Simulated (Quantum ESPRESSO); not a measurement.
# Angle-resolved view of monolayer GaS, part 2 of 2

How far below the vacuum do the levels of monolayer GaS lie, and where along the normal do they sit?

Quantum ESPRESSO 7.5; DFT, PBEsol, plane waves, ultrasoft GBRV pseudopotentials, scalar-relativistic (the session's first sound run).

So far. Step 2 (The crystal that the slab is cut from: self-consistent …): At this level the gap is 1.47 eV on the k-mesh of the self-consistent run, which can miss the band edges.

## Step 10: With spin–orbit coupling: planar potential

pp.in reads:

```
&inputpp
  prefix = 'pes'
  outdir = './tmp'
  filplot = 'v.dat'
  plot_num = 11
/
```

average.in reads:

```
1
v.dat
1.0
400
3
3.779
```

On the command line:

```console
$ OMP_NUM_THREADS=1 pp.x -in pp.in > pp.out
$ OMP_NUM_THREADS=1 average.x < average.in > average.out
```

Elapsed: 2.8 s, on 1 MPI rank of Intel Xeon 6975P-C (Granite Rapids), shared host.

Numbers from this step:

```yaml
ionisation_potential_upper_face: 6.226 eV
upper_vacuum_level_less_the_lowest_empty_level_kohn_sham_affinity: 3.819 eV
ionisation_potential_lower_face: 6.226 eV
```

From the valence-band maximum. Planar mean, electrostatic potential against z:

z (Å), planar mean, electrostatic potential (eV) and a bar from the least value:
```
      0.0        6.2 ##############################
      0.5        6.2 ##############################
      1.0        6.2 ##############################
      1.5        6.2 ##############################
      2.0        6.2 ##############################
      2.5        6.2 ##############################
      3.0        6.2 ##############################
      3.5        6.2 ##############################
      4.0        6.2 ##############################
      4.5        6.2 ##############################
      5.0        6.2 ##############################
      5.5        6.2 ##############################
      6.0        5.9 #############################
      6.5        4.6 ###########################
      7.0       -1.2 #################
      7.5      -10.5 #
      8.0       -8.5 ####
      8.5       -8.4 ####
      9.0       -4.4 ###########
      9.5        1.7 ######################
     10.0        2.5 ########################
     10.5       -2.3 ###############
     11.0       -8.1 #####
     11.5       -7.9 #####
     12.0      -10.9 
     12.5       -4.5 ###########
     13.0        3.6 #########################
     13.5        5.7 #############################
     14.0        6.1 ##############################
     14.5        6.2 ##############################
     15.0        6.2 ##############################
     15.5        6.2 ##############################
     16.0        6.2 ##############################
     16.5        6.2 ##############################
     17.0        6.2 ##############################
     17.5        6.2 ##############################
     18.0        6.2 ##############################
     18.5        6.2 ##############################
     19.0        6.2 ##############################
     19.5        6.2 ##############################
```

## Step 11: With spin–orbit coupling

The bands are solved at chosen points on the fixed potential.

bands.in reads:

```
&control
  calculation = 'bands'
  prefix = 'pes'
  outdir = './tmp'
  pseudo_dir = './pp'
  verbosity = 'high'
/
&system
  ibrav = 0
  nat = 4
  ntyp = 2
  ecutwfc = 80.0
  ecutrho = 320.0
  occupations = 'smearing'
  nbnd = 54
  smearing = 'fd'
  degauss = 0.00147
  noncolin = .true.
  lspinorb = .true.
/
&electrons
  conv_thr = 2.4e-08
  mixing_beta = 0.3
  electron_maxstep = 120
  mixing_mode = 'local-TF'
  diago_full_acc = .true.
/
ATOMIC_SPECIES
S 32.0600 S.upf
Ga 69.7230 Ga.upf
CELL_PARAMETERS angstrom
 3.584999900 0.000000000 0.000000000
 -1.792499950 3.104699540 0.000000000
 0.000000000 0.000000000 19.650001070
ATOMIC_POSITIONS crystal
S 0.666666670 0.333333330 0.616359100
Ga 0.333333330 0.666666670 0.561676100
Ga 0.333333330 0.666666670 0.438323900
S 0.666666670 0.333333330 0.383640900
K_POINTS crystal
61
 0.33333333 0.33333333 0.00000000 1
 0.31666667 0.31666667 0.00000000 1
 0.30000000 0.30000000 0.00000000 1
 0.28333333 0.28333333 0.00000000 1
 0.26666667 0.26666667 0.00000000 1
 0.25000000 0.25000000 0.00000000 1
 ! [... 53 more points ...]
 0.34166667 0.31666667 0.00000000 1
 0.33333333 0.33333333 0.00000000 1
```

On the command line:

```console
$ OMP_NUM_THREADS=1 mpirun -n 4 pw.x -nk 4 -in bands.in > bands.out
```

Run time: 6.2 min. Hardware: 4 MPI ranks.

This step gave:

```
gap on the path              : 2.405 eV
least direct gap on the path : 2.654 eV
valence top on path          : 0.0013 eV
```

Electronic bands along the path, in eV, zero at the valence-band maximum; v1 is the highest filled band, c1 the lowest empty one:

```
  point     v4     v3     v2     v1    c1    c2    c3    c4
      K  -1.60  -1.59  -1.44  -1.42  2.63  2.65  3.95  3.98
halfway  -2.07  -2.06  -0.18  -0.17  3.66  3.67  4.03  4.06
      Γ  -0.76  -0.76  -0.11  -0.11  2.54  2.54  3.53  3.53
halfway  -1.47  -1.47  -0.12  -0.12  3.08  3.08  3.53  3.53
      M  -1.86  -1.86  -1.27  -1.27  2.41  2.41  2.75  2.75
halfway  -1.71  -1.69  -1.27  -1.26  2.90  2.91  3.53  3.56
      K  -1.60  -1.59  -1.44  -1.42  2.63  2.65  3.95  3.98
```

On this path the gap is indirect, 2.41 eV, with the valence top between K and Γ and the conduction bottom at M. The least direct gap is 2.65 eV.

## Step 12: Results

| Property | Result |
| --- | --- |
| ionisation potential | 6.22 eV |
| electron affinity (Kohn–Sham) | 3.82 eV |

**Reading.** The valence top of monolayer GaS lies 6.22 eV below the vacuum and the lowest empty level 3.82 eV without spin–orbit coupling (6.23 and 3.82 eV with it). The gap on the path is indirect, from a point between K and Γ to M; with spin–orbit coupling it is indirect, from a point between K and Γ to M, 2.41 eV. The scalar-relativistic gap is 0.94 eV wider than in the crystal as given, the usual direction, since the bands that disperse along the stacking narrow in few sheets; relaxation of the sheet may add to it. The in-plane lattice is the parent's, not this functional's own, and band edges are sensitive to such strain. The affinity uses the Kohn–Sham gap, which is too small, so the true affinity is lower and the true ionisation potential usually higher.

[Logs are printed without paths, hosts, clocks, repeated set-up lines and the standing remarks that a program may print on its own settings, such as how far it seeks lower states.]

[Hosts, paths, dates, database ids (printed as entryN), source tags and the programs' standing remarks are cut or masked in the printed files.]

[Maps of the electrostatic potential energy from the unnamed code leave out the sawtooth potential of an applied field or a dipole correction, so their vacuum need not be flat; work functions include it.]
